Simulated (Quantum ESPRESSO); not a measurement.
SrMn2P2: energy against a fixed spin moment. Symmetry: P-3m1, No. 164, trigonal system. The conventional cell has a = 3.852 Å, b = 3.852 Å, c = 7.126 Å, α = 90.00°, β = 90.00°, γ = 120.00°. Nearest to Sr lie 6 P at 3.06 Å. Mn has 4 P at 2.27 to 2.32 Å nearest. Nearest to P lie 4 Mn at 2.27 to 2.32 Å and 3 Sr at 3.06 Å. Farther neighbours are not listed. The calculation used PBEsol; plane waves with GBRV 1.5 PBEsol potentials, no spin-orbit coupling (and 1 further level or step) in Quantum ESPRESSO 7.5, with GBRV 1.5 PBEsol, cutoff 544.23 eV, 8×8×4 k-mesh, 38 bands, fermi-dirac occupations, smearing width 0.136 eV, collinear spin, SCF threshold 1.00e-8, starting moments 0 3.5 3.5 0 0 μB in one of its runs. The moment of the free run is 4.06 μB a cell and the energy at zero total moment is 361 meV a cell over the lowest. The ΔE/ΔM² from the lowest point to 4.39 and to 3.84 μB is 69 and 66 meV/μB². It took 13 runs, 20 min in all on 2 MPI ranks of Arm Neoverse V1, shared host (the runs of this entry). At zero total moment the site moments vanish, so the 361 meV a cell is the energy of forming them. The points show one minimum alone. The run is spin-polarised, with a total moment of 4.06 μB a cell (absolute 4.59). All runs start parallel; opposed orders may lie lower.

```
Sr Mn P
1.0
     3.85173    0.00000    0.00000
    -1.92586    3.33569    0.00000
     0.00000    0.00000    7.12575
Sr Mn P
1 2 2
Cartesian
  0.0000 0.0000 0.0000
  1.9259 1.1119 2.7632
  0.0000 2.2238 4.3626
  1.9259 1.1119 5.0304
  0.0000 2.2238 2.0954
```

[Logs and program files are shortened in this print: banners, set-up blocks, solver, clock and traceback lines can be left out without a mark of their own.]

[Logs are printed without paths, hosts, clocks, repeated set-up lines and the standing remarks that a program may print on its own settings, such as how far it seeks lower states.]

[Hosts, paths, dates, database ids (printed as entryN), source tags and the programs' standing remarks are cut or masked in the printed files.]

[Where a cell is said to come from a database of computed structures, the database is the Materials Project.]
